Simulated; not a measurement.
# Collinear magnetic orders of Fe3Ge, part 2 of 2

Wanted: the moments of Fe3Ge and the energy of each order that was tried.

Plane-wave spin-polarised DFT; first run at PBEsol; each input names its own settings.

So far, largest site moment (μB): step 2 (start 1: ferro ++++++) 2.18; step 3 (start 2: antiferro ++−+−−) 1.82; step 4 (order 3, typed as antiferro q=(1/2,1/2,0) +−+−+−+−+−+−) 2.15.

## 5. Start 4: antiferro q=(1/2,1/2,1/2) +−+−+−−+−+−+

Level of this step: PBEsol; plane-wave spin-polarised DFT, collinear, default PAW files, self-consistent single point.

The density is converged from the given moments; the state reached depends on that start.

This order needs a doubled cell of 16 atoms.

This run holds the same structure in another cell (c 4.222 → 6.674 Å, α 90.0 → 67.2°, β 90.0 → 39.2°).

input.yaml

```yaml
crystal:
  lattice:
    - [10.338, 0.0, 0.0]
    - [2.5845, 4.4764853122, 0.0]
    - [5.169, 0.0, 4.222]
  atoms:
    - { symbol: Fe, position: [0.9555, 0.678, 0.25], spin: 2.8 }
    - { symbol: Fe, position: [0.4555, 0.678, 0.25], spin: -2.8 }
    - { symbol: Fe, position: [0.286, 0.839, 0.75], spin: 2.8 }
    - { symbol: Fe, position: [0.786, 0.839, 0.75], spin: -2.8 }
    - { symbol: Fe, position: [0.9555, 0.161, 0.25], spin: 2.8 }
    - { symbol: Fe, position: [0.4555, 0.161, 0.25], spin: -2.8 }
    - { symbol: Fe, position: [0.5445, 0.322, 0.75], spin: -2.8 }
    - { symbol: Fe, position: [0.0445, 0.322, 0.75], spin: 2.8 }
    - { symbol: Fe, position: [0.214, 0.161, 0.25], spin: -2.8 }
    - { symbol: Fe, position: [0.714, 0.161, 0.25], spin: 2.8 }
    - { symbol: Fe, position: [0.5445, 0.839, 0.75], spin: -2.8 }
    - { symbol: Fe, position: [0.0445, 0.839, 0.75], spin: 2.8 }
    - { symbol: Ge, position: [0.7083333333, 0.6666666667, 0.25] }
    - { symbol: Ge, position: [0.2083333333, 0.6666666667, 0.25] }
    - { symbol: Ge, position: [0.7916666667, 0.3333333333, 0.75] }
    - { symbol: Ge, position: [0.2916666667, 0.3333333333, 0.75] }
magnetization:
  spin_polarized: true
kpoints:
  mp_grid: { grid: [4, 8, 8] }
hamiltonian:
  xc: pbesol
scf:
  occupations: { method: fermi_dirac, width: 0.1 }
  lower_state_search: "off"
checkpoint:
  write: ground.run
  compress: false
  write_wavefunctions: false
  write_every: 100000
```

Launch:

```bash
> dft run input.yaml --threads 4 --pin off --max-ram 8192MiB --backend cpu --events-out ev --progress --plain --runs-dir out
```

Numbers of over 12 decimals in the logs are rounded to 6 here.

Log:

```text
[...]
Crystal: 16 atoms, lattice volume = 195.385 Å³
Basis set: ecut = 420 eV, 3765 PW (Γ)
Bands: 169, of which v1, the nominal top of the filled ones, is band 124 counted from 1 (123 counted from 0)
Symmetry: 4 space group operations
[...]
k-points: 78 of 256
[...]
Starting moments: Σ|m| = 33.6 μB on 12 of 16 sites
[...]
Free energy (F): -70400.773278 eV
[...]
Internal energy: -70400.074065 eV  (E = F + TS)
E sigma→0 (E₀):  -70400.423672 eV
Entropy (-TS):   -0.699213 eV (-43.701 meV/atom)
Fermi energy:    17.589293 eV
[...]
[key lines of the parts left out:]
SCF converged after 22 iterations
Magnetization: 0.0000 μB (124.0000 up, 124.0000 down)
```

The job ended after 1.9 min (4 threads of Arm Neoverse V1, shared host; peak memory 3.1 GiB).

The run ends antiferromagnetic, with moments up to 2.03 μB, 77.0 meV an atom above the first run in free energy.

## 6. Order 5, typed as antiferro q=(0,1/2,0) +−+−+−−++−−+

This order needs a doubled cell of 16 atoms.

This run holds the same structure in another cell (a 10.338 → 5.169 Å, b 5.169 → 10.338 Å, c 6.674 → 4.222 Å, α 67.2 → 90.0°, β 39.2 → 90.0°, γ 60.0 → 120.0°).

input.yaml

```yaml
crystal:
  lattice:
    - [5.169, 0.0, 0.0]
    - [-5.169, 8.9529706244, 0.0]
    - [0.0, 0.0, 4.222]
  atoms:
    - { symbol: Fe, position: [0.839, 0.339, 0.25], spin: 2.8 }
    - { symbol: Fe, position: [0.839, 0.839, 0.25], spin: -2.8 }
    - { symbol: Fe, position: [0.161, 0.4195, 0.75], spin: 2.8 }
    - { symbol: Fe, position: [0.161, 0.9195, 0.75], spin: -2.8 }
    - { symbol: Fe, position: [0.322, 0.0805, 0.25], spin: 2.8 }
    - { symbol: Fe, position: [0.322, 0.5805, 0.25], spin: -2.8 }
    - { symbol: Fe, position: [0.161, 0.161, 0.75], spin: -2.8 }
    - { symbol: Fe, position: [0.161, 0.661, 0.75], spin: 2.8 }
    - { symbol: Fe, position: [0.839, 0.0805, 0.25], spin: 2.8 }
    - { symbol: Fe, position: [0.839, 0.5805, 0.25], spin: -2.8 }
    - { symbol: Fe, position: [0.678, 0.4195, 0.75], spin: -2.8 }
    - { symbol: Fe, position: [0.678, 0.9195, 0.75], spin: 2.8 }
    - { symbol: Ge, position: [0.3333333333, 0.3333333334, 0.25] }
    - { symbol: Ge, position: [0.3333333333, 0.8333333333, 0.25] }
    - { symbol: Ge, position: [0.6666666667, 0.1666666666, 0.75] }
    - { symbol: Ge, position: [0.6666666667, 0.6666666666, 0.75] }
magnetization:
  spin_polarized: true
kpoints:
  mp_grid: { grid: [8, 4, 8] }
hamiltonian:
  xc: pbesol
scf:
  occupations: { method: fermi_dirac, width: 0.1 }
  lower_state_search: "off"
checkpoint:
  write: ground.run
  compress: false
  write_wavefunctions: false
  write_every: 100000
```

Log:

```text
Engine: dft, aarch64-unknown-linux-gnu
Pseudopotentials: kind: paw
Pseudopotential: Fe, paw, valence charge 16, recommended cutoff 420 eV (normal), Fe.paw
Pseudopotential: Ge, paw, valence charge 14, recommended cutoff 420 eV (normal), Ge.paw
Functional definition: PBEsol
  exchange = pbesol_x
  correlation = pbesol_c
Crystal: 16 atoms, lattice volume = 195.385 Å³
Basis set: ecut = 420 eV, 3811 PW (Γ)
Bands: 169, of which v1, the nominal top of the filled ones, is band 124 counted from 1 (123 counted from 0)
Symmetry: 2 space group operations
[...]
SCF iter  23: F=—  HF=-70400.457598 eV  |F-HF|=—  |Δ(HF+E_count)|=   1.19e-3  Δρ=7.13e-4 (↑6.95e-4 ↓7.13e-4)  dr2=4.00e-3  dr2_m=8.24e-5  M=0.000 μB ∫|m|=23.595 μB  β_m=0.30  ethr=8.07e-7  ⟨swp⟩=2.0  Hψ=42457  notcnv=0  defer=3602
SCF iter  24: F=—  HF=-70400.457511 eV  |F-HF|=—  |Δ(HF+E_count)|=   8.70e-5  Δρ=4.44e-4 (↑4.44e-4 ↓4.43e-4)  dr2=1.35e-3  dr2_m=9.01e-5  M=0.000 μB ∫|m|=23.591 μB  β_m=0.25  ethr=8.07e-7  ⟨swp⟩=1.1  Hψ=26832  notcnv=0  defer=3602
Error: SIGTERM received: cancelled by the caller after 24 completed SCF iterations
```

It took 6.3 min on 4 threads; peak memory 4 GiB.

Residual by cycle:

cycle, log10 residual and a bar from the least value:
```
        1        0.8 #############################
        3        1.0 ##############################
        5       -1.2 #############
        7       -1.6 ##########
        9       -2.4 ####
       11       -2.6 ##
       14       -0.1 ######################
       16       -2.7 #
       18       -1.1 #############
       20       -1.6 ##########
       22       -1.4 ############
       24       -2.9
```

The run was cut off at its time limit.

After 24 cycles the residual stands at 0.0014.

The program's message: “Error: SIGTERM received: cancelled by the caller after 24 completed SCF iterations”

## 7. Energies of the orders

Lowest of the starts tried; no proof of the ground state. Ranking, by row:

| typed order | final state | order kept | energy over the lowest (meV an atom) | energy (meV a magnetic atom) | largest moment (μB) | net moment (μB a cell) | atoms |
| --- | --- | --- | --- | --- | --- | --- | --- |
| ferro ++++++ | ferromagnetic | yes | 0 | 0 | 2.18 | 12.83 | 8 |
| antiferro q=(1/2,1/2,1/2) +-+-+--+-+-+ | antiferromagnetic | yes | 77.04 | 102.7 | 2.031 | 0 | 16 |
| antiferro q=(1/2,1/2,0) +-+-+-+-+-+- | antiferromagnetic | yes | 79.69 | 106.3 | 2.147 | 0 | 16 |
| antiferro ++-+-- | antiferromagnetic | yes | 127 | 169.4 | 1.817 | 0 | 8 |

## 8. Outcome

| Property | Result |
| --- | --- |
| lowest state found | ferromagnetic (typed ferro ++++++) |
| largest site moment in that state | 2.18 μB |
| net moment a cell in that state | 12.8 μB |
| next state | antiferromagnetic, 103 meV a magnetic atom higher |

**Reading.** Of the runs that finished, the ferromagnetic state from the start «ferro ++++++» lies lowest, with moments up to 2.18 μB, 103 meV a magnetic atom below the next, an antiferromagnetic state. Not in the ranking, since the run did not finish: «antiferro q=(0,1/2,0) +−+−+−−++−−+».

Caveats: Only free energies at a smearing of 0.1 eV are compared; with states at the Fermi level the differences shift at zero width. Only 4 distinct end states were reached, which is no proof of the ground state: further patterns and wavevectors are not in the ranking. The cell is a database entry; whether it is the phase that this substance takes at low temperature was not checked, so the results belong to this structure alone. The program's own search for lower states was off in the run that this rests on.

[Logs and program files are shortened in this print: banners, set-up blocks, solver, clock and traceback lines can be left out without a mark of their own.]

[Logs are printed without paths, hosts, clocks, repeated set-up lines and the standing remarks that a program may print on its own settings, such as how far it seeks lower states.]

[Hosts, paths, dates, database ids (printed as entryN), source tags and the programs' standing remarks are cut or masked in the printed files.]

[Where a cell is said to come from a database of computed structures, the database is the Materials Project.]
